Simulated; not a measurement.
**LaNbO4 (C2/c): the LDA gap against the k mesh of the density**

How far can the k mesh of the density be lowered for the gap of LaNbO4 (C2/c)?

Program: an electronic-structure code. Level of theory: DFT, LDA, plane waves, PAW. Results are calculated unless marked as measured.

**1. The starting structure**

The structure is monoclinic, space group C2/c (No. 15). The conventional cell has a = 7.342 Å, b = 11.519 Å, c = 5.201 Å, α = 90.00°, β = 130.91°, γ = 90.00°. Nearest to La lie 8 O at 2.45 to 2.55 Å. Nearest to Nb lie 4 O at 1.85 to 1.91 Å. Nearest to O lie 1 Nb at 1.85 Å and 2 La at 2.45 to 2.52 Å. Nearest to O lie 2 Nb at 1.91 to 2.50 Å and 2 La at 2.49 to 2.55 Å. Farther neighbours and most contacts between anions are not listed.

Geometry: measured cell, ions relaxed with LDA. The runs that relaxed it are not among those shown. Spin-orbit coupling is left out unless a step names it. The default PAW set here is soft_2. Its files were made with PBE.

**2. k mesh of the density: 2×2×2**

Input file input.yaml:

```yaml
crystal:
  lattice:
    - [3.6708003299, -5.7595, 0.0]
    - [3.6708003299, 5.7595, 0.0]
    - [-3.4059400324, 0.0, 3.931042379]
  atoms:
    - { symbol: La, position: [0.6299844719, 0.3700155281, 0.25] }
    - { symbol: La, position: [0.3700155281, 0.6299844719, 0.75] }
    - { symbol: Nb, position: [0.1021045416, 0.8978954584, 0.25] }
    - { symbol: Nb, position: [0.8978954584, 0.1021045416, 0.75] }
    - { symbol: O, position: [0.0552478889, 0.6492337013, 0.3415243402] }
    - { symbol: O, position: [0.3507662987, 0.9447521111, 0.1584756598] }
    - { symbol: O, position: [0.9447521111, 0.3507662987, 0.6584756598] }
    - { symbol: O, position: [0.6492337013, 0.0552478889, 0.8415243402] }
    - { symbol: O, position: [0.7953590848, 0.7316029856, 0.8130016407] }
    - { symbol: O, position: [0.2683970144, 0.2046409152, 0.6869983593] }
    - { symbol: O, position: [0.2046409152, 0.2683970144, 0.1869983593] }
    - { symbol: O, position: [0.7316029856, 0.7953590848, 0.3130016407] }
kpoints:
  mp_grid: { grid: [2, 2, 2] }
  band_path:
    path:
      - [0.0, 0.0, 0.0]
      - [0.0, 0.0, 0.5]
      - [-0.33158348, 0.33158348, 0.5]
      - [-0.66841652, -0.33158348, 0.5]
      - [-0.5, -0.5, 0.5]
      - [-0.5, 0.5, 0.0]
      - [-0.5, 0.0, 0.5]
      - [-0.5, 0.0, 0.0]
    npoints: 1
hamiltonian:
  xc: lda
scf:
  occupations: { method: fixed }
  n_extra_bands: 8
output:
  eigenvalues: true
```

Command:

```console
$ dft run input.yaml --threads 24 --pin off --max-ram 82944MiB --backend cuda --events-out ev --progress --plain --runs-dir out --devices 1 --max-vram 78GiB
```

Numbers of over 12 decimals in the logs are rounded to 6 here.

The log of the run:

```text
scf.n_extra_bands = 8 over 48 filled bands (N_el = 96.0): the run solves 56 bands
GPUs: using 1 of 1 available (devices: 1).
Engine: dft, aarch64-unknown-linux-gnu
Pseudopotentials: kind: paw
Pseudopotential: La, paw, valence charge 11, recommended cutoff 420 eV (normal), La.paw
Pseudopotential: Nb, paw, valence charge 13, recommended cutoff 420 eV (normal), Nb.paw
Pseudopotential: O, paw, valence charge 6, recommended cutoff 420 eV (normal), O.paw
Functional definition: SPW92
  exchange = slater_x
  correlation = pw_c
device memory: the entry about to start is reckoned to put 8.1 GiB on a device that reports 150.5 GiB free (of which the cap on the GPU budget leaves the run 78.0 GiB)
GPU FFT provider: cuFFT
GPU libraries: cuBLAS 13.8.1, cuFFT 12.4.0, cuSOLVER 12.3.2
GPU matrix products: emulated (plane waves: as basis.precision tells), large ones in fixed point in workspaces of 1.00 GiB
Crystal: 12 atoms, lattice volume = 166.220 Å³
Basis set: ecut = 420 eV, 3257 PW (Γ)
Bands: 56, of which v1, the nominal top of the filled ones, is band 48 counted from 1 (47 counted from 0)
Symmetry: 4 space group operations
Space group: C2/c (ITA 15), of the structure as read, at distance tolerance 5.5e-5 Å
k-points: 6 of 8
Non-local potential: La, projectors of the file, l = 0: 3, l = 1: 2, l = 2: 2, l = 3: 3
Non-local potential: Nb, projectors of the file, l = 0: 3, l = 1: 2, l = 2: 2, l = 3: 1
Non-local potential: O, projectors of the file, l = 0: 2, l = 1: 2, l = 2: 1
PAW form: soft (Blöchl's): semilocal exchange-correlation on the pseudo side does not see the compensation charge
PAW frozen core: La, regenerated for the run's functional, and the local potential with it (the file was generated under x = pbe(κ = 0.804, μ = 0.219515), c = pbe(β = 0.066725))
PAW frozen core: Nb, regenerated for the run's functional, and the local potential with it (the file was generated under x = pbe(κ = 0.804, μ = 0.219515), c = pbe(β = 0.066725))
PAW frozen core: O, regenerated for the run's functional, and the local potential with it (the file was generated under x = pbe(κ = 0.804, μ = 0.219515), c = pbe(β = 0.066725))
PAW one-centre angular grid: La, 590 points (default); XC on 64 Gauss nodes
PAW one-centre angular grid: Nb, 590 points (default); XC on 64 Gauss nodes
PAW one-centre angular grid: O, 110 points (default); XC on 64 Gauss nodes
Initial density: superposition of atomic densities (neutral atoms: chi_scale 0, normalization atom), corrected by the library's trained network
Initial wavefunctions: pseudopotential atomic-orbital guess
GPU buffer pool allocated for 82944 grid points (all kernels)
GPU transforms: local potential and band sums: pruned to the plane-wave sphere, on 45×45×36
Functional: x = slater, c = lda
SCF iter   1: F=—  HF=-25497.934620 eV  |F-HF|=—  |Δ(HF+E_count)|=         —  Δρ=1.73e-2  dr2=4.65e-1  ethr=1.77e-3  ⟨swp⟩=4.8  Hψ=1189  notcnv=0  defer=33
preconditioner: auto → Resta (q_TF=auto, 2.490 Å⁻¹)  ε∞=6.1  [insulator: Δε(μ)=3.434 eV  Ē_g=11.170 eV  n_scr=36 (ndim 8)  ℏωp=25.1 eV  f_vac=0.028  ε∞_Penn≈6.1]
SCF iter   2: F=—  HF=-25497.842267 eV  |F-HF|=—  |Δ(HF+E_count)|=   9.24e-2  Δρ=6.50e-3  dr2=4.86e-2  ethr=4.84e-4  ⟨swp⟩=3.0  Hψ=654  notcnv=0  defer=32
SCF iter   3: F=—  HF=-25497.832894 eV  |F-HF|=—  |Δ(HF+E_count)|=   9.37e-3  Δρ=2.46e-3  dr2=6.28e-3  ethr=5.06e-5  ⟨swp⟩=3.0  Hψ=480  notcnv=0  defer=36
SCF iter   4: F=—  HF=-25497.831598 eV  |F-HF|=—  |Δ(HF+E_count)|=   1.30e-3  Δρ=7.32e-4  dr2=8.86e-4  ethr=6.54e-6  ⟨swp⟩=3.2  Hψ=490  notcnv=0  defer=36
SCF iter   5: F=—  HF=-25497.831405 eV  |F-HF|=—  |Δ(HF+E_count)|=   1.93e-4  Δρ=3.07e-4  dr2=1.58e-4  ethr=9.23e-7  ⟨swp⟩=2.0  Hψ=494  notcnv=0  defer=36
SCF iter   6: F=—  HF=-25497.831398 eV  |F-HF|=—  |Δ(HF+E_count)|=   7.31e-6  Δρ=8.18e-5  dr2=1.30e-5  ethr=1.64e-7  ⟨swp⟩=2.0  Hψ=436  notcnv=0  defer=35
SCF iter   7: F=—  HF=-25497.831567 eV  |F-HF|=—  |Δ(HF+E_count)|=   1.70e-4  Δρ=1.49e-5  dr2=5.23e-7  ethr=1.36e-8  ⟨swp⟩=2.8  Hψ=663  notcnv=0  defer=32
SCF iter   8: F=-25497.831568 eV  HF=-25497.831567 eV  |F-HF|=3.50e-9  |Δ(HF+E_count)|=   1.81e-7  Δρ=3.03e-6  dr2=2.22e-8  ethr=1.04e-10  ⟨swp⟩=18.8  Hψ=1392  notcnv=0
SCF 1 converged in 8 iterations: F = -25497.831568 eV  dr2 = 2.22e-8
[...]
device memory: the entry about to start is reckoned to put 8.2 GiB on a device that reports 150.5 GiB free (of which the cap on the GPU budget leaves the run 78.0 GiB)
NSCF: frozen V_eff on 8 k-points
SCF converged after 8 iterations
Free energy (F): -25497.831568 eV
Harris-Foulkes:  -25497.831567 eV  (|F-HF|=3.50e-9)
Internal energy: -25497.831568 eV  (E = F + TS)
E sigma→0 (E₀):  -25497.831568 eV
Fermi energy:    8.627304 eV
--- Per-component energies (eV) ---
  E_band       = -379.683915
  E_kinetic    = 2565.160426
  E_local      = -5495.467916  (includes V_loc(G=0)·N_el)
  E_nonlocal   = 839.114577
  E_hartree    = 1913.291412
  E_xc         = -1206.188601
  E_vxc        = -1466.593131  (∫ρ·V_xc dr)
  E_paw        = -17593.033157  (= ΣΔE_a)
  E_vpaw       = -648.503429  (= ΣTr[D̂ρ^β])
  E_aug_tail   = 0.019870  (compensation charges beyond the density's cutoff)
  E_ewald      = -6523.000373
  E_core_change = 2.272193  (= ΣΔE_core)
  E_smearing   = -0.000000  (= −TS)
  E_closure    = -0.000000  (closes the sum)
  Σ components = -25497.831568   (vs F -25497.831568, Δ=0.00e0)
--- Band table (eV; the first three rows and the last of 6) ---
  k-point 0: bands = [... 44 lower, 8.0330, 8.0938, 8.3195, 8.6273, 12.6346, 12.6819, 12.9320, 13.1951, ... 4 higher]
  k-point 1: bands = [... 44 lower, 7.8635, 7.8635, 8.0576, 8.0576, 12.4016, 12.4016, 13.0289, 13.0289, ... 4 higher]
  k-point 2: bands = [... 44 lower, 8.0593, 8.1401, 8.3146, 8.3208, 12.7236, 12.7807, 12.9147, 13.0175, ... 4 higher]
  k-point 5: bands = [... 44 lower, 8.1844, 8.1844, 8.2920, 8.2920, 12.5685, 12.5685, 13.1125, 13.1125, ... 4 higher]
```

Elapsed: 1.8 s, on 1 × NVIDIA GB200 (shared by 2 runs) with 24 threads of Arm Neoverse V2, shared host; peak memory 1 GiB; 3.1 s of CPU time.

Numbers from this step:

| Item | Value |
| --- | --- |
| gap | 3.657 eV |
| valence top at | Γ |
| conduction bottom at | Y |
| least direct gap | 3.817 eV |

The gap is indirect, with the least direct gap 0.16 eV higher.

**3. k mesh of the density: 2×2×4**

input.yaml: that of step 2 with these lines changed.

```diff
@@ -19,3 +19,3 @@
 kpoints:
-  mp_grid: { grid: [2, 2, 2] }
+  mp_grid: { grid: [2, 2, 4] }
   band_path:
```

The log of the run:

```text
[...]
GPUs: using 1 of 1 available (devices: 1).
[...]
GPU FFT provider: cuFFT
GPU libraries: cuBLAS 13.8.1, cuFFT 12.4.0, cuSOLVER 12.3.2
[...]
Crystal: 12 atoms, lattice volume = 166.220 Å³
Basis set: ecut = 420 eV, 3257 PW (Γ)
Bands: 56, of which v1, the nominal top of the filled ones, is band 48 counted from 1 (47 counted from 0)
[... 1 set-up line as in the run before ...]
[...]
--- Band table (eV; the first three rows and the last of 9) ---
  k-point 0: bands = [... 44 lower, 8.0316, 8.0921, 8.3175, 8.6258, 12.6345, 12.6820, 12.9322, 13.1952, ... 4 higher]
  k-point 1: bands = [... 44 lower, 7.9455, 8.0974, 8.2094, 8.3877, 12.4426, 12.7660, 13.1135, 13.1356, ... 4 higher]
  k-point 2: bands = [... 44 lower, 7.8622, 7.8622, 8.0560, 8.0560, 12.4016, 12.4016, 13.0288, 13.0288, ... 4 higher]
  k-point 8: bands = [... 44 lower, 8.1831, 8.1831, 8.2907, 8.2907, 12.5686, 12.5686, 13.1125, 13.1125, ... 4 higher]
[key lines of the parts left out:]
SCF converged after 8 iterations
Free energy (F): -25497.839843 eV
Fermi energy:    8.625809 eV
```

Wall time 1.4 s (1 × NVIDIA GB200 (shared by 2 runs) with 24 threads); peak memory 1 GiB; 3 s of CPU time.

Numbers from this step:

```
gap                  : 3.659 eV
valence top at       : Γ
conduction bottom at : Y
least direct gap     : 3.819 eV
```

The gap is 3.659 eV, +0.002 eV from the run before at this level.

**4. k mesh of the density: 6×6×6 (the default)**

input.yaml, the sections that differ from step 3:

```yaml
kpoints:
  mp_grid: { grid: [6, 6, 6] }
  band_path:
    path:
      - [[0.0, 0.0, 0.0], [0.0, 0.0, 0.5], [-0.33158348, 0.33158348, 0.5]]
      - [[-0.66841652, -0.33158348, 0.5], [-0.5, -0.5, 0.5], [0.0, 0.0, 0.0], [-0.5, 0.5, 0.0]]
      - [[-0.5, 0.0, 0.5], [0.0, 0.0, 0.0], [-0.5, 0.0, 0.0]]
    npoints: 10
scf:
  occupations: { method: fermi_dirac, width: 0.02 }
  n_extra_bands: 8
# crystal, hamiltonian, output: as in step 3
```

The log of the run:

```text
[...]
GPUs: using 1 of 1 available (devices: 1).
[...]
GPU FFT provider: cuFFT
GPU libraries: cuBLAS 13.8.1, cuFFT 12.4.0, cuSOLVER 12.3.2
[...]
Crystal: 12 atoms, lattice volume = 166.220 Å³
Basis set: ecut = 420 eV, 3257 PW (Γ)
Bands: 56, of which v1, the nominal top of the filled ones, is band 48 counted from 1 (47 counted from 0)
[... 1 set-up line as in the run before ...]
[...]
--- Band table (eV; the first three rows and the last of 68) ---
  k-point 0: bands = [... 44 lower, 8.0312, 8.0916, 8.3170, 8.6252, 12.6346, 12.6821, 12.9322, 13.1954, ... 4 higher]
  k-point 1: bands = [... 44 lower, 8.0572, 8.1450, 8.3631, 8.3794, 12.5400, 12.7576, 13.0912, 13.1696, ... 4 higher]
  k-point 2: bands = [... 44 lower, 7.8914, 7.9073, 8.2274, 8.2757, 12.3645, 12.6737, 13.0550, 13.1087, ... 4 higher]
  k-point 67: bands = [... 44 lower, 8.1825, 8.1825, 8.2901, 8.2901, 12.5688, 12.5688, 13.1124, 13.1124, ... 4 higher]
[key lines of the parts left out:]
SCF converged after 8 iterations
Free energy (F): -25497.842497 eV
Fermi energy:    10.461892 eV
```

Wall time 3.6 s (1 × NVIDIA GB200 (shared by 2 runs) with 24 threads); peak memory 1 GiB; 7.4 s of CPU time.

This step gave:

- gap: 3.660 eV
- valence top at: Γ
- conduction bottom at: Y
- least direct gap: 3.820 eV

The gap is 3.660 eV, +0.001 eV from the run before at this level.

**5. k mesh of the density: 8×8×8**

input.yaml, the sections that differ from step 4:

```yaml
kpoints:
  mp_grid: { grid: [8, 8, 8] }
  band_path:
    path:
      - [0.0, 0.0, 0.0]
      - [0.0, 0.0, 0.5]
      - [-0.33158348, 0.33158348, 0.5]
      - [-0.66841652, -0.33158348, 0.5]
      - [-0.5, -0.5, 0.5]
      - [-0.5, 0.5, 0.0]
      - [-0.5, 0.0, 0.5]
      - [-0.5, 0.0, 0.0]
    npoints: 1
scf:
  occupations: { method: fixed }
  n_extra_bands: 8
# crystal, hamiltonian, output: as in step 4
```

The log of the run:

```text
[...]
GPUs: using 1 of 1 available (devices: 1).
[...]
GPU FFT provider: cuFFT
GPU libraries: cuBLAS 13.8.1, cuFFT 12.4.0, cuSOLVER 12.3.2
[...]
Crystal: 12 atoms, lattice volume = 166.220 Å³
Basis set: ecut = 420 eV, 3257 PW (Γ)
Bands: 56, of which v1, the nominal top of the filled ones, is band 48 counted from 1 (47 counted from 0)
[... 1 set-up line as in the run before ...]
[...]
--- Band table (eV; the first three rows and the last of 150) ---
  k-point 0: bands = [... 44 lower, 8.0311, 8.0916, 8.3170, 8.6252, 12.6346, 12.6821, 12.9322, 13.1954, ... 4 higher]
  k-point 1: bands = [... 44 lower, 8.1127, 8.1130, 8.3209, 8.4846, 12.5813, 12.7323, 13.0400, 13.1831, ... 4 higher]
  k-point 2: bands = [... 44 lower, 7.9445, 8.0968, 8.2089, 8.3874, 12.4428, 12.7661, 13.1134, 13.1356, ... 4 higher]
  k-point 149: bands = [... 44 lower, 8.1825, 8.1825, 8.2901, 8.2901, 12.5688, 12.5688, 13.1124, 13.1124, ... 4 higher]
[key lines of the parts left out:]
SCF converged after 8 iterations
Free energy (F): -25497.842374 eV
Fermi energy:    8.625217 eV
```

It took 3.1 s on 1 × NVIDIA GB200 (shared by 2 runs) with 24 threads; peak memory 1 GiB; 10 s of CPU time.

This step gave:

```yaml
gap: 3.660 eV
valence_top_at: Γ
conduction_bottom_at: Y
least_direct_gap: 3.820 eV
```

The gap is 3.660 eV, as in the run before at this level.

**6. The series**

Differences are against the last row; a negative gap means that bands overlap, and a run with a band path holds that path's time. Times are wall times on 1 × NVIDIA GB200 (shared by 2 runs) with 24 threads of Arm Neoverse V2, shared host, good to a factor of about two.

```tsv
k mesh of the density	gap (eV)	direct gap (eV)	gap error (eV)	energy error (meV/atom)	irreducible k	time
2×2×2	3.657	3.817	−0.002	+0.9	6	1.8 s
2×2×4	3.659	3.819	−0.001	+0.2	9	1.4 s
6×6×6	3.660	3.820	+0.000	+0.0	68	3.6 s
8×8×8	3.660	3.820	+0.000	+0.0	150	3.1 s
```

**7. Summary of results**

* 2×2×2: 3.657 eV
* 2×2×4: 3.659 eV
* 6×6×6: 3.660 eV
* 8×8×8: 3.660 eV

The gap holds to 0.02 eV from 2×2×2 on, the cheapest setting tried. At 2×2×2 the gap is off by −0.002 eV and the energy by +1 meV/atom. The gap is read over the mesh and added points near the edges, so meshes differ mainly through the density and, for a hybrid, the exchange operator.

[Paths, hosts, dates, memory and timing lines, banners, echoed tables and standing remarks are left out of the program output.]

[Logs are printed without paths, hosts, clocks, repeated set-up lines and the standing remarks that a program may print on its own settings, such as how far it seeks lower states.]

[Runs of the session that timed out or met a known fault of the program may be left out.]

[Cells called generated may have been cut or substituted from an entry of the Crystallography Open Database or the Materials Project.]

[Hosts, paths, dates, database ids (printed as entryN), source tags and the programs' standing remarks are cut or masked in the printed files.]
